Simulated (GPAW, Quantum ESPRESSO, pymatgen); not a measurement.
# Which functional reproduces the cell of YRh2?

A determination of YRh2 (Zeitschrift fuer Metallkunde 64 197 1973; from the Crystallography Open Database) has the symmetry Fd-3m by its coordinates and, in the standard setting, a = 7.4980 Å; the temperature isn't stated. Of 2 other database entries left by a screen for date, conditions and known doubts (one for each paper, copies merged, outliers from papers on other subjects dropped), 1 agrees within 0.3 % on the edges; their volumes differ by -1.6 to -0.4 %. The calculations give a static lattice, without the thermal and zero-point expansion that the measured cell holds, so a cell somewhat smaller than measured can be the better one. The base settings aren't converged: a higher cutoff moves the PBEsol volume by +0.5 %. How near does each level of theory come, and at what cost?

Method: plane-wave DFT, scalar-relativistic, without spin-orbit coupling; levels PBEsol, LDA, vdW-DF-cx, rVV10 and PBEsol-D3(BJ), program as each step says, in Quantum ESPRESSO 7.5.

## (1) Starting point

It takes space group Fd-3m (No. 227, cubic). The conventional cell has a = 7.498 Å, b = 7.498 Å, c = 7.498 Å, α = 90.00°, β = 90.00°, γ = 90.00°. Y has 12 Rh at 3.11 Å and 4 Y at 3.25 Å nearest. Rh has 6 Rh at 2.65 Å and 6 Y at 3.11 Å nearest. Farther neighbours are not listed.

## (2) PBEsol, the base run (Quantum ESPRESSO, GBRV 1.5 ultrasoft)

The work starts with PBEsol at the base settings of this series. The cutoff is 544 eV.

Input file pw.in:

```
&control
  calculation = 'vc-relax'
  pseudo_dir = './'
  outdir = './tmp'
  disk_io = 'none'
  tstress = .true.
  tprnfor = .true.
  forc_conv_thr = 3.89e-04
  etot_conv_thr = 1.0e-4
  nstep = 60
/
&system
  ibrav = 0
  nat = 6
  ntyp = 2
  ecutwfc = 40
  ecutrho = 240
  occupations = 'smearing'
  smearing = 'fd'
  degauss = 0.00367
/
&electrons
  conv_thr = 3.0e-08
  mixing_beta = 0.4
  electron_maxstep = 120
/
&ions
/
&cell
  press_conv_thr = 0.15
/
ATOMIC_SPECIES
  Y 88.906 y_pbesol_v1.4.uspp.F.UPF
  Rh 102.906 rh_pbesol_v1.4.uspp.F.UPF
CELL_PARAMETERS angstrom
  0.00000000 3.74900000 3.74900000
  3.74900000 0.00000000 3.74900000
  3.74900000 3.74900000 0.00000000
ATOMIC_POSITIONS crystal
  Y 0.00000000 0.00000000 0.00000000
  Y 0.25000000 0.25000000 0.25000000
  Rh 0.62500000 0.62500000 0.62500000
  Rh 0.12500000 0.62500000 0.62500000
  Rh 0.62500000 0.62500000 0.12500000
  Rh 0.62500000 0.12500000 0.62500000
K_POINTS automatic
  8 8 8 0 0 0
```

On the command line:

```console
OMP_NUM_THREADS=1 mpirun -n 4 pw.x -nk 4 -in pw.in > pw.x.log
```

Output:

```text
Program PWSCF v.7.5 starts

     This program is part of the open-source Quantum ESPRESSO suite
     for quantum simulation of materials; please cite
         "P. Giannozzi et al., J. Phys.:Condens. Matter 21 395502 (2009);
         "P. Giannozzi et al., J. Phys.:Condens. Matter 29 465901 (2017);
         "P. Giannozzi et al., J. Chem. Phys. 152 154105 (2020);
          URL
     in publications or presentations arising from this work. More details at

     Parallel version (MPI & OpenMP), running on       4 processor cores
     Number of MPI processes:                 4
     Threads/MPI process:                     1

     MPI processes distributed on     1 nodes
     197995 MiB available memory on the printing compute node when the environment starts

     Current dimensions of program PWSCF are:
     Max number of different atomic species (ntypx) = 10
     Max number of k-points (npk) =  40000
     Max angular momentum in pseudopotentials (lmaxx) =  4
     Message from routine setup:
     using ibrav=0 with symmetry is DISCOURAGED, use correct ibrav instead

     K-points division:     npool     =       4
     Subspace diagonalization in iterative solution of the eigenvalue problem:
     a serial algorithm will be used

     G-vector sticks info
     --------------------
     sticks:   dense  smooth     PW     G-vecs:    dense   smooth      PW
     Sum        1663    1111    313                44735    24309    3839

     Using Slab Decomposition

     bravais-lattice index     =            0
     lattice parameter (alat)  =      10.0191  a.u.
     unit-cell volume          =     711.1692 (a.u.)^3
     number of atoms/cell      =            6
     number of atomic types    =            2
     number of electrons       =        82.00
     number of Kohn-Sham states=           49
     kinetic-energy cutoff     =      40.0000  Ry
     charge density cutoff     =     240.0000  Ry
     scf convergence threshold =      3.0E-08
     mixing beta               =       0.4000
     number of iterations used =            8  plain     mixing
     energy convergence thresh.=      1.0E-04
     force convergence thresh. =      3.9E-04
     press convergence thresh. =      1.5E-01
     Exchange-correlation= SLA  PW   PSX  PSC
                           (   1   4  10   8   0   0   0)
     nstep                     =           60

     celldm(1)=  10.019114  celldm(2)=   0.000000  celldm(3)=   0.000000
     celldm(4)=   0.000000  celldm(5)=   0.000000  celldm(6)=   0.000000

     crystal axes: (cart. coord. in units of alat)
               a(1) = (   0.000000   0.707107   0.707107 )
               a(2) = (   0.707107   0.000000   0.707107 )
               a(3) = (   0.707107   0.707107   0.000000 )

     reciprocal axes: (cart. coord. in units 2 pi/alat)
               b(1) = ( -0.707107  0.707107  0.707107 )
               b(2) = (  0.707107 -0.707107  0.707107 )
               b(3) = (  0.707107  0.707107 -0.707107 )

     PseudoPot. # 1 for Y  read from file:
     ./y_pbesol_v1.4.uspp.F.UPF
     Pseudo is Ultrasoft + core correction, Zval = 11.0
     Generated by new atomic code, or converted to UPF format
     Using radial grid of  885 points,  6 beta functions with:
                l(1) =   0
                l(2) =   0
                l(3) =   1
                l(4) =   1
                l(5) =   2
                l(6) =   2
     Q(r) pseudized with  8 coefficients,  rinner =    1.200   1.200   1.200
                                                       1.200   1.200

     PseudoPot. # 2 for Rh read from file:
     ./rh_pbesol_v1.4.uspp.F.UPF
     Pseudo is Ultrasoft + core correction, Zval = 15.0
     Generated by new atomic code, or converted to UPF format
     Using radial grid of  969 points,  7 beta functions with:
                l(1) =   0
                l(2) =   0
                l(3) =   1
                l(4) =   1
[...]
Q(r) pseudized with  8 coefficients,  rinner =    1.200   1.200   1.200
                                                       1.200   1.200

     atomic species   valence    mass     pseudopotential
     Y                11.00    88.90600     Y ( 1.00)
     Rh               15.00   102.90600     Rh( 1.00)

     48 Sym. Ops., with inversion, found (24 have fractional translation)

   Cartesian axes

     site n.     atom                  positions (alat units)
         1        Y      tau(   1) = (   0.0000000   0.0000000   0.0000000  )
         2        Y      tau(   2) = (   0.3535534   0.3535534   0.3535534  )
         3        Rh     tau(   3) = (   0.8838835   0.8838835   0.8838835  )
         4        Rh     tau(   4) = (   0.8838835   0.5303301   0.5303301  )
         5        Rh     tau(   5) = (   0.5303301   0.5303301   0.8838835  )
         6        Rh     tau(   6) = (   0.5303301   0.8838835   0.5303301  )

     number of k points=    29  Fermi-Dirac smearing, width (Ry)=  0.0037
     [... k-point list left out ...]

     Dense  grid:    44735 G-vectors     FFT dimensions: (  60,  60,  60)

     Smooth grid:    24309 G-vectors     FFT dimensions: (  48,  48,  48)

     Estimated max dynamical RAM per process >     120.13 MB

     Estimated total dynamical RAM >     447.74 MB

[...]
b(2) = (  0.713162 -0.713162  0.713162 )
               b(3) = (  0.713162  0.713162 -0.713162 )

     PseudoPot. # 1 for Y  read from file:
     ./y_pbesol_v1.4.uspp.F.UPF
     Pseudo is Ultrasoft + core correction, Zval = 11.0
     Generated by new atomic code, or converted to UPF format
     Using radial grid of  885 points,  6 beta functions with:
[...]
Q(r) pseudized with  8 coefficients,  rinner =    1.200   1.200   1.200
                                                       1.200   1.200

     PseudoPot. # 2 for Rh read from file:
     ./rh_pbesol_v1.4.uspp.F.UPF
     Pseudo is Ultrasoft + core correction, Zval = 15.0
     Generated by new atomic code, or converted to UPF format
     Using radial grid of  969 points,  7 beta functions with:
[...]
l(3) =   1
                l(4) =   1
                l(5) =   2
                l(6) =   2
                l(7) =   2
     Q(r) pseudized with  8 coefficients,  rinner =    1.200   1.200   1.200
                                                       1.200   1.200

     atomic species   valence    mass     pseudopotential
     Y                11.00    88.90600     Y ( 1.00)
     Rh               15.00   102.90600     Rh( 1.00)

     48 Sym. Ops., with inversion, found (24 have fractional translation)

   Cartesian axes

     site n.     atom                  positions (alat units)
         1        Y      tau(   1) = (   0.0000000  -0.0000000  -0.0000000  )
         2        Y      tau(   2) = (   0.3505514   0.3505514   0.3505514  )
         3        Rh     tau(   3) = (   0.8763785   0.8763785   0.8763785  )
         4        Rh     tau(   4) = (   0.8763785   0.5258271   0.5258271  )
         5        Rh     tau(   5) = (   0.5258271   0.5258271   0.8763785  )
         6        Rh     tau(   6) = (   0.5258271   0.8763785   0.5258271  )

     number of k points=    29  Fermi-Dirac smearing, width (Ry)=  0.0037
     [... k-point list left out ...]

     Dense  grid:    43599 G-vectors     FFT dimensions: (  60,  60,  60)

     Smooth grid:    23505 G-vectors     FFT dimensions: (  40,  40,  40)

     Estimated max dynamical RAM per process >     118.30 MB

     Estimated total dynamical RAM >     441.28 MB

     Initial potential from superposition of free atoms

     starting charge      79.9914, renormalised to      82.0000

[...]
Starting wfcs are   74 randomized atomic wfcs

[...]
per-process dynamical memory:    78.6 Mb

     Self-consistent Calculation

[...]
c_bands:  1 eigenvalues not converged
[...]
total energy              =    -870.27452367 Ry
[...]
iteration #  9     ecut=    40.00 Ry     beta= 0.40
     Davidson diagonalization with overlap
     ethr =  8.86E-08,  avg # of iterations =  1.2

[...]
total cpu time spent up to now is      412.9 secs

     total energy              =    -870.27453049 Ry
     estimated scf accuracy    <       0.00000220 Ry

     iteration # 10     ecut=    40.00 Ry     beta= 0.40
     Davidson diagonalization with overlap
     ethr =  2.68E-09,  avg # of iterations =  4.5

[...]
total cpu time spent up to now is      420.2 secs

     total energy              =    -870.27453131 Ry
     estimated scf accuracy    <       0.00000002 Ry

     iteration # 11     ecut=    40.00 Ry     beta= 0.40
     Davidson diagonalization with overlap
     ethr =  2.60E-11,  avg # of iterations =  5.0

     negative rho (up, down):  2.297E-01 0.000E+00

     total cpu time spent up to now is      428.8 secs

     total energy              =    -870.27453133 Ry
     estimated scf accuracy    <       0.00000003 Ry

     iteration # 12     ecut=    40.00 Ry     beta= 0.40
     Davidson diagonalization with overlap
     ethr =  2.60E-11,  avg # of iterations =  1.0

     negative rho (up, down):  2.297E-01 0.000E+00

     total cpu time spent up to now is      433.9 secs

     total energy              =    -870.27453133 Ry
     estimated scf accuracy    <          4.3E-09 Ry

     iteration # 13     ecut=    40.00 Ry     beta= 0.40
     Davidson diagonalization with overlap
     ethr =  5.23E-12,  avg # of iterations =  2.4

     negative rho (up, down):  2.297E-01 0.000E+00

     total cpu time spent up to now is      439.7 secs

     End of self-consistent calculation
     [... eigenvalues left out ...]
     the Fermi energy is    17.5458 ev

!    total energy              =    -870.27453133 Ry
     estimated scf accuracy    <          1.6E-10 Ry
     smearing contrib. (-TS)   =      -0.00152463 Ry
     internal energy E=F+TS    =    -870.27300671 Ry

     The total energy is F=E-TS. E is the sum of the following terms:
     one-electron contribution =    -200.89592396 Ry
     hartree contribution      =     159.69597252 Ry
     xc contribution           =    -173.91549699 Ry
     ewald contribution        =    -655.15755827 Ry

     convergence has been achieved in  13 iterations

     negative rho (up, down):  2.297E-01 0.000E+00

     Forces acting on atoms (cartesian axes, Ry/au):

[...]
atom    2 type  1   force =    -0.00000000    0.00000000    0.00000000
     atom    3 type  2   force =     0.00000000   -0.00000000    0.00000000
     atom    4 type  2   force =     0.00000000   -0.00000000    0.00000000
     atom    5 type  2   force =     0.00000000   -0.00000000    0.00000000
     atom    6 type  2   force =    -0.00000000    0.00000000    0.00000000

     Total force =     0.000000     Total SCF correction =     0.000000

     Computing stress (Cartesian axis) and pressure

     negative rho (up, down):  2.297E-01 0.000E+00
          total   stress  (Ry/bohr**3)                   (kbar)     P=       -3.45
  -0.00002347  -0.00000000   0.00000000           -3.45       -0.00        0.00
  -0.00000000  -0.00002347  -0.00000000           -0.00       -3.45       -0.00
   0.00000000  -0.00000000  -0.00002347            0.00       -0.00       -3.45

     Message from routine punch:
     Nothing written, as per user request (disk_io='none')

     [... timings left out ...]
=------------------------------------------------------------------------------=
   JOB DONE.
=------------------------------------------------------------------------------=
```

Run time: 7.4 min. Hardware: 4 MPI ranks of AMD EPYC 7571, shared host; peak memory 0.73 GiB.

The steps of the relaxation:

| step | energy less that of the first step (eV) | largest force (eV/Å) | volume (Å³) |
| --- | --- | --- | --- |
| 1 | 0.0000 | 0.0000 | 105.38 |
| 2 | -0.0388 | 0.0000 | 102.92 |
| 3 | -0.0390 | 0.0000 | 102.70 |
| 4 | -0.0390 | 0.0000 | 102.72 |
| 5 | -0.0225 | 0.0000 | 102.72 |

| conventional cell, symmetrised | before | after | change |
| --- | --- | --- | --- |
| a (Å) | 7.498 | 7.434 | -0.8 % |
| b (Å) | 7.498 | 7.434 | -0.8 % |
| c (Å) | 7.498 | 7.434 | -0.8 % |
| volume (Å³/atom) | 17.56 | 17.12 | -2.5 % |

Final coordinates:

```xyz
6
Lattice="0.0000 3.7172 3.7172 3.7172 0.0000 3.7172 3.7172 3.7172 0.0000" Properties=species:S:1:pos:R:3 pbc="T T T"
Y     0.0000    0.0000    0.0000
Y     1.8586    1.8586    1.8586
Rh    4.6465    4.6465    4.6465
Rh    4.6465    2.7879    2.7879
Rh    2.7879    2.7879    4.6465
Rh    2.7879    4.6465    2.7879
```

Quantum ESPRESSO ends a cell relaxation with one calculation on a basis chosen anew, whose energy isn't comparable with those of the walk. The program keeps the symmetry of the start, so no distortion to lower symmetry was tested.

Conventional cell: a = 7.4343 Å (-0.85 %); volume 17.120 Å³ an atom.

The last calculation, on a fresh basis, leaves -0.35 GPa. That residue limits the comparison, and a cutoff test may show a larger error.

PBEsol: volume error -2.5 %.

## (3) LDA

The local density approximation comes next; it usually gives cells that are too small.

pw.in, as its differences from that of step 2:

```diff
@@ -32,4 +32,4 @@
 ATOMIC_SPECIES
-  Y 88.906 y_pbesol_v1.4.uspp.F.UPF
-  Rh 102.906 rh_pbesol_v1.4.uspp.F.UPF
+  Y 88.906 y_lda_v1.4.uspp.F.UPF
+  Rh 102.906 rh_lda_v1.4.uspp.F.UPF
 CELL_PARAMETERS angstrom
```

Output:

```text
[banner, memory and clock lines left out]
Program PWSCF v.7.5 starts

          URL

     Message from routine setup:
     using ibrav=0 with symmetry is DISCOURAGED, use correct ibrav instead

     G-vector sticks info

     bravais-lattice index     =            0
     lattice parameter (alat)  =      10.0191  a.u.
     unit-cell volume          =     711.1692 (a.u.)^3
     number of atoms/cell      =            6
[...]
Computing stress (Cartesian axis) and pressure

     negative rho (up, down):  2.215E-01 0.000E+00
          total   stress  (Ry/bohr**3)                   (kbar)     P=       -5.95
[...]
0.00000000  -0.00004048   0.00000000            0.00       -5.95        0.00
   0.00000000   0.00000000  -0.00004048            0.00        0.00       -5.95

     Message from routine punch:
     Nothing written, as per user request (disk_io='none')

     [... timings left out ...]
[key lines of the parts left out:]
!    total energy              =    -871.34821270 Ry
the Fermi energy is    17.8718 ev
convergence has been achieved in  15 iterations
```

Elapsed: 7.7 min, on 4 MPI ranks; peak memory 0.7 GiB.

Conventional cell: a = 7.3783 Å (-1.60 %); volume 16.736 Å³ an atom.

The last calculation, on a fresh basis, leaves -0.59 GPa. That residue limits the comparison, and a cutoff test may show a larger error.

LDA: volume error -4.7 %, against -2.5 % for PBEsol; the edges move by 0.75 % at most.

## (4) vdW-DF-cx

vdW-DF-cx is a nonlocal functional that holds dispersion in the density itself; it runs on the PBE potentials.

pw.in, as its differences from that of step 3:

```diff
@@ -20,2 +20,3 @@
   degauss = 0.00367
+  input_dft = 'vdw-df-cx'
 /
@@ -32,4 +33,4 @@
 ATOMIC_SPECIES
-  Y 88.906 y_lda_v1.4.uspp.F.UPF
-  Rh 102.906 rh_lda_v1.4.uspp.F.UPF
+  Y 88.906 y_pbe_v1.4.uspp.F.UPF
+  Rh 102.906 rh_pbe_v1.4.uspp.F.UPF
 CELL_PARAMETERS angstrom
```

Output:

```text
[banner, memory and clock lines left out]
Program PWSCF v.7.5 starts

          URL

     IMPORTANT: XC functional enforced from input :
     Exchange-correlation= VDW-DF-CX
                           (   1   4  27   0   1   0   0)
     Any further DFT definition will be discarded
     Please, verify this is what you really want

     Message from routine setup:
     using ibrav=0 with symmetry is DISCOURAGED, use correct ibrav instead

[...]
Message from routine punch:
     Nothing written, as per user request (disk_io='none')

     [... timings left out ...]
Note: The following floating-point exceptions are signalling: IEEE_UNDERFLOW_FLAG IEEE_DENORMAL
Note: The following floating-point exceptions are signalling: IEEE_UNDERFLOW_FLAG IEEE_DENORMAL
Note: The following floating-point exceptions are signalling: IEEE_UNDERFLOW_FLAG IEEE_DENORMAL
Note: The following floating-point exceptions are signalling: IEEE_UNDERFLOW_FLAG IEEE_DENORMAL
[key lines of the parts left out:]
!    total energy              =    -870.26555527 Ry
the Fermi energy is    17.5221 ev
convergence has been achieved in  12 iterations
```

Run time: 8.6 min. Hardware: 4 MPI ranks; peak memory 1.1 GiB.

Conventional cell: a = 7.4424 Å (-0.74 %); volume 17.177 Å³ an atom.

The last calculation, on a fresh basis, leaves -0.33 GPa. That residue limits the comparison, and a cutoff test may show a larger error.

vdW-DF-cx: volume error -2.2 %, against -2.5 % for PBEsol; the edges move by 0.11 % at most.

## (5) PBEsol, fixed cell

Holding the measured cell shows how hard the functional pushes on it.

pw.in, as its differences from that of step 4:

```diff
@@ -1,3 +1,3 @@
 &control
-  calculation = 'vc-relax'
+  calculation = 'relax'
   pseudo_dir = './'
@@ -20,3 +20,2 @@
   degauss = 0.00367
-  input_dft = 'vdw-df-cx'
 /
@@ -29,8 +28,5 @@
 /
-&cell
-  press_conv_thr = 0.15
-/
 ATOMIC_SPECIES
-  Y 88.906 y_pbe_v1.4.uspp.F.UPF
-  Rh 102.906 rh_pbe_v1.4.uspp.F.UPF
+  Y 88.906 y_pbesol_v1.4.uspp.F.UPF
+  Rh 102.906 rh_pbesol_v1.4.uspp.F.UPF
 CELL_PARAMETERS angstrom
```

Output:

```text
[banner, memory and clock lines left out]
Program PWSCF v.7.5 starts

          URL

     Message from routine setup:
     using ibrav=0 with symmetry is DISCOURAGED, use correct ibrav instead

     G-vector sticks info

     bravais-lattice index     =            0
     lattice parameter (alat)  =      10.0191  a.u.
     unit-cell volume          =     711.1692 (a.u.)^3
     number of atoms/cell      =            6
[...]
Y                0.2500000000        0.2500000000        0.2500000000
Rh               0.6250000000        0.6250000000        0.6250000000
Rh               0.1250000000        0.6250000000        0.6250000000
Rh               0.6250000000        0.6250000000        0.1250000000
Rh               0.6250000000        0.1250000000        0.6250000000
End final coordinates

     Message from routine punch:
     Nothing written, as per user request (disk_io='none')

     [... timings left out ...]
[key lines of the parts left out:]
!    total energy              =    -870.27287965 Ry
the Fermi energy is    17.0073 ev
convergence has been achieved in  11 iterations
```

Run time: 2 min. Hardware: 4 MPI ranks; peak memory 0.67 GiB; 7.9 min of CPU time.

Fixed cell: the pressure is -4.6 GPa, so this level wants a smaller cell.

(Part 1 of 2 ends here.)

[Logs are printed without paths, hosts, clocks, repeated set-up lines and the standing remarks that a program may print on its own settings, such as how far it seeks lower states.]

[Hosts, paths, dates, database ids (printed as entryN), source tags and the programs' standing remarks are cut or masked in the printed files.]

[Quantum ESPRESSO's closing line is left out.]
